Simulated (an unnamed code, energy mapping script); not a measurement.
# FeCl3 monolayer: exchange couplings from total energies, part 3 of 3

How strongly do the moments of FeCl3 monolayer couple under PBE+U (3.82 eV)? The plan is to run several orders and fit a Heisenberg model.

PBE with U = 3.82 eV on Fe d, ortho-atomic projectors; plane waves, U on orthogonalised atomic orbitals unless named otherwise, collinear spin, no spin–orbit coupling.

So far. Step 6 (Order 3: parallel, cell B of 16 atoms): The run ends ferromagnetic. For each magnetic atom its energy differs from the parallel run of the first cell by 0.00 meV, an error that one common reference would have brought in. Step 7 (Order 4: compensated +−+−, cell B of 16 atoms): The run ends antiferromagnetic, 4.59 meV a magnetic atom below the parallel order of its cell.

## (8) Run 5 (compensated +−−+; cell B, 16 atoms)

This order reverses 2 of the 3 neighbours at 3.52 Å, 4 of the 6 neighbours at 6.10 Å and 0 of the 3 neighbours at 7.04 Å, counted for an average magnetic atom.

File input.yaml:

```yaml
crystal:
  lattice:
    - [6.100388011, 0.0, 0.0]
    - [-6.100388012, 10.56618198, 0.0]
    - [0.0, 0.0, 17.726677]
  atoms:
    - { symbol: Fe, position: [0.666667, 0.1666665, 0.499727], spin: 4.0 }
    - { symbol: Fe, position: [0.666667, 0.6666665, 0.499727], spin: -4.0 }
    - { symbol: Cl, position: [0.359889, 0.4999, 0.576909] }
    - { symbol: Cl, position: [0.359889, 0.9999, 0.576909] }
    - { symbol: Cl, position: [0.0002, 0.180044, 0.576909] }
    - { symbol: Cl, position: [0.0002, 0.680044, 0.576909] }
    - { symbol: Cl, position: [0.639912, 0.3200555, 0.576909] }
    - { symbol: Cl, position: [0.639912, 0.8200555, 0.576909] }
    - { symbol: Cl, position: [0.999809333, 0.320793334, 0.423091] }
    - { symbol: Cl, position: [0.999809333, 0.820793334, 0.423091] }
    - { symbol: Cl, position: [0.641778333, 9.5334e-05, 0.423091] }
    - { symbol: Cl, position: [0.641778333, 0.500095334, 0.423091] }
    - { symbol: Cl, position: [0.358413333, 0.179110834, 0.423091] }
    - { symbol: Cl, position: [0.358413333, 0.679110834, 0.423091] }
    - { symbol: Fe, position: [0.333333667, 0.333333166, 0.499892], spin: -4.0 }
    - { symbol: Fe, position: [0.333333667, 0.833333166, 0.499892], spin: 4.0 }
magnetization:
  spin_polarized: true
kpoints:
  mp_grid: { grid: [6, 3, 1] }
hamiltonian:
  xc: pbe
  hubbard:
    sites:
      - { species: Fe, l: d, u_eff: 3.82 }
      - { site: 0, l: d, u_eff: 3.82, starting_ns: [{ spin: up, occupation_matrix: fe1_major }, { spin: down, occupation_matrix: fe1_minor }] }
      - { site: 1, l: d, u_eff: 3.82, starting_ns: [{ spin: up, occupation_matrix: fe1_minor }, { spin: down, occupation_matrix: fe1_major }] }
      - { site: 14, l: d, u_eff: 3.82, starting_ns: [{ spin: up, occupation_matrix: fe8_minor }, { spin: down, occupation_matrix: fe8_major }] }
      - { site: 15, l: d, u_eff: 3.82, starting_ns: [{ spin: up, occupation_matrix: fe8_major }, { spin: down, occupation_matrix: fe8_minor }] }
    projectors: ortho-atomic
    occupation_matrices:
      fe1_major:
        matrix:
          - [0.998, 0.0, 0.0, 0.0, 0.0]
          - [0.0, 0.997, 0.0, 0.001, 0.0]
          - [0.0, 0.0, 0.997, 0.0, -0.001]
          - [0.0, 0.001, 0.0, 0.998, 0.0]
          - [0.0, 0.0, -0.001, 0.0, 0.998]
      fe1_minor:
        matrix:
          - [0.073, 0.0, 0.0, 0.0, 0.0]
          - [0.0, 0.297, 0.0, -0.147, -0.001]
          - [0.0, 0.0, 0.297, -0.001, 0.147]
          - [0.0, -0.147, -0.001, 0.186, 0.0]
          - [0.0, -0.001, 0.147, 0.0, 0.186]
      fe8_major:
        matrix:
          - [0.998, 0.0, 0.0, 0.0, 0.0]
          - [0.0, 0.997, 0.0, 0.001, 0.0]
          - [0.0, 0.0, 0.997, 0.0, -0.001]
          - [0.0, 0.001, 0.0, 0.998, 0.0]
          - [0.0, 0.0, -0.001, 0.0, 0.998]
      fe8_minor:
        matrix:
          - [0.073, 0.0, 0.0, 0.0, 0.0]
          - [0.0, 0.297, 0.0, -0.147, 0.001]
          - [0.0, 0.0, 0.297, 0.001, 0.147]
          - [0.0, -0.147, 0.001, 0.186, 0.0]
          - [0.0, 0.001, 0.147, 0.0, 0.186]
scf:
  occupations: { method: fermi_dirac, width: 0.07 }
output:
  eigenvalues: true
```

Run with:

```sh
> dft run input.yaml --threads 4 --pin off --max-ram 8192MiB --backend cpu --events-out ev --progress --plain --runs-dir out
```

Numbers of over 12 decimals in the logs are rounded to 6 here.

What it wrote:

```text
[...]
Crystal: 16 atoms, lattice volume = 1142.623 Å³
Basis set: ecut = 420 eV, 22317 PW (Γ)
Bands: 99, of which v1, the nominal top of the filled ones, is band 74 counted from 1 (73 counted from 0)
Symmetry: 1 space group operations
[...]
k-points: 10 of 18 (time reversal used)
[...]
Starting moments: Σ|m| = 16 μB on 4 of 16 sites
[...]
k-point 1 ↑: bands = [... 70 lower, -4.4251, -4.3198, -4.2692, -4.2575, -2.2756, -2.2028, -2.1565, -2.1509, ... 21 higher]
  k-point 2 ↑: bands = [... 70 lower, -4.4287, -4.2931, -4.2801, -4.2600, -2.2911, -2.1974, -2.1786, -2.1591, ... 21 higher]
  k-point 9 ↓: bands = [... 70 lower, -4.3956, -4.3344, -4.3049, -4.2159, -2.2392, -2.2260, -2.1741, -2.1585, ... 21 higher]
Occupation matrices written to <dir>
[key lines of the parts left out:]
SCF converged after 16 iterations
Magnetization: 0.0000 μB (74.0000 up, 74.0000 down)
Free energy (F): -30881.383681 eV
Fermi energy:    -3.257998 eV
```

Run time: 53 s. Hardware: 4 threads of Arm Neoverse V1, shared host; peak memory 3.3 GiB; 3.5 min of CPU time.

The run ends antiferromagnetic, 3.80 meV a magnetic atom below the parallel order of its cell.

## (9) Order 6: uncompensated +++−, cell B of 16 atoms

This order reverses 1.5 of the 3 neighbours at 3.52 Å, 2 of the 6 neighbours at 6.10 Å and 1.5 of the 3 neighbours at 7.04 Å, counted for an average magnetic atom.

Edit input.yaml of step 8 so:

```diff
@@ -7,3 +7,3 @@
     - { symbol: Fe, position: [0.666667, 0.1666665, 0.499727], spin: 4.0 }
-    - { symbol: Fe, position: [0.666667, 0.6666665, 0.499727], spin: -4.0 }
+    - { symbol: Fe, position: [0.666667, 0.6666665, 0.499727], spin: 4.0 }
     - { symbol: Cl, position: [0.359889, 0.4999, 0.576909] }
@@ -20,4 +20,4 @@
     - { symbol: Cl, position: [0.358413333, 0.679110834, 0.423091] }
-    - { symbol: Fe, position: [0.333333667, 0.333333166, 0.499892], spin: -4.0 }
-    - { symbol: Fe, position: [0.333333667, 0.833333166, 0.499892], spin: 4.0 }
+    - { symbol: Fe, position: [0.333333667, 0.333333166, 0.499892], spin: 4.0 }
+    - { symbol: Fe, position: [0.333333667, 0.833333166, 0.499892], spin: -4.0 }
 magnetization:
@@ -32,5 +32,5 @@
       - { site: 0, l: d, u_eff: 3.82, starting_ns: [{ spin: up, occupation_matrix: fe1_major }, { spin: down, occupation_matrix: fe1_minor }] }
-      - { site: 1, l: d, u_eff: 3.82, starting_ns: [{ spin: up, occupation_matrix: fe1_minor }, { spin: down, occupation_matrix: fe1_major }] }
-      - { site: 14, l: d, u_eff: 3.82, starting_ns: [{ spin: up, occupation_matrix: fe8_minor }, { spin: down, occupation_matrix: fe8_major }] }
-      - { site: 15, l: d, u_eff: 3.82, starting_ns: [{ spin: up, occupation_matrix: fe8_major }, { spin: down, occupation_matrix: fe8_minor }] }
+      - { site: 1, l: d, u_eff: 3.82, starting_ns: [{ spin: up, occupation_matrix: fe1_major }, { spin: down, occupation_matrix: fe1_minor }] }
+      - { site: 14, l: d, u_eff: 3.82, starting_ns: [{ spin: up, occupation_matrix: fe8_major }, { spin: down, occupation_matrix: fe8_minor }] }
+      - { site: 15, l: d, u_eff: 3.82, starting_ns: [{ spin: up, occupation_matrix: fe8_minor }, { spin: down, occupation_matrix: fe8_major }] }
     projectors: ortho-atomic
```

What it wrote:

```text
[...]
Crystal: 16 atoms, lattice volume = 1142.623 Å³
Basis set: ecut = 420 eV, 22317 PW (Γ)
Bands: 99, of which v1, the nominal top of the filled ones, is band 74 counted from 1 (73 counted from 0)
Symmetry: 1 space group operations
[...]
k-points: 10 of 18 (time reversal used)
[...]
Starting moments: Σ|m| = 16 μB on 4 of 16 sites
[...]
k-point 1 ↑: bands = [... 70 lower, -4.8636, -4.7375, -4.6490, -4.4836, -4.4469, -4.3541, -4.3163, -4.2647, ... 21 higher]
  k-point 2 ↑: bands = [... 70 lower, -4.8203, -4.7700, -4.7064, -4.4703, -4.4439, -4.3346, -4.2905, -4.2495, ... 21 higher]
  k-point 9 ↓: bands = [... 70 lower, -2.3199, -2.2393, -2.2319, -2.2193, -2.1452, -2.1266, -2.0728, -2.0153, ... 21 higher]
Occupation matrices written to <dir>
[key lines of the parts left out:]
SCF converged after 16 iterations
Magnetization: 10.0000 μB (79.0000 up, 69.0000 down)
Free energy (F): -30881.378398 eV
Fermi energy:    -3.269483 eV
```

It took 1.7 min on 4 threads; peak memory 3.5 GiB; 6.6 min of CPU time.

The run ends ferrimagnetic, 2.48 meV a magnetic atom below the parallel order of its cell.

## (10) The fit

Each energy difference is a sum of couplings weighted by the pairs that the order reverses. A few near shells are fitted to the differences by least squares. Energies are those extrapolated to zero occupation width, not the free energies F.

Energies from the parallel order of the same cell:

```csv
order,atoms,energy (meV a magnetic atom),moments (μB),moments kept as typed,"opposed neighbours at 3.52, 6.10, 7.04 Å"
parallel in cell A,8,0.00,3.95,yes,"0, 0, 0"
compensated +− in cell A,8,-1.41,3.95,yes,"3, 0, 3"
parallel in cell B,16,0.00,3.95,yes,"0, 0, 0"
compensated +−+− in cell B,16,-4.59,3.95,yes,"1, 4, 3"
compensated +−−+ in cell B,16,-3.80,3.95,yes,"2, 4, 0"
uncompensated +++− in cell B,16,-2.48,3.94 to 3.95,yes,"1.5, 2, 1.5"
```

Fitted to E = −Σ J e·e over ordered pairs of unit vectors (J > 0 favours parallel moments):

```
 pair  distance (Å)  neighbours  J (meV)
Fe–Fe          3.52           3  -0.0784
Fe–Fe          6.10           6   -0.437
Fe–Fe          7.04           3   -0.158
```

These orders cannot tell some unfitted shells from fitted ones: the value at 3.52 Å holds J(3.52) + 2 J(9.32); other unfitted shells add to the values wholly or in part. No temperature is drawn.

## (11) Results

```yaml
lowest_order_tried: compensated +−+− in cell B
largest_fitted_value_a_combination_of_shells_fe_fe_at_6p10_a: -0.437 meV
```

What this shows: Of the orders tried, FeCl3 monolayer prefers the order “compensated +−+− in cell B” under PBE+U (3.82 eV), with 1 of 3 neighbours at 3.52 Å, 4 of 6 neighbours at 6.10 Å and 3 of 3 neighbours at 7.04 Å opposed. The largest fitted coupling is the Fe–Fe pair at 6.10 Å, antiferromagnetic at -0.44 meV. The 4 differences hold only 3 independent equations for a pair model, so the fit of 3 couplings has none to spare and its small miss tests the pair form alone. In the fitted orders moments change by up to 0.19 % against the parallel run of the same cell, so their size stays put. With a near shell that the orders cannot separate, no temperature is given.

[Logs and program files are shortened in this print: banners, set-up blocks, solver, clock and traceback lines can be left out without a mark of their own.]

[Logs are printed without paths, hosts, clocks, repeated set-up lines and the standing remarks that a program may print on its own settings, such as how far it seeks lower states.]

[Hosts, paths, dates, database ids (printed as entryN), source tags and the programs' standing remarks are cut or masked in the printed files.]

[Where a cell is said to come from a database of computed structures, the database is the Materials Project.]
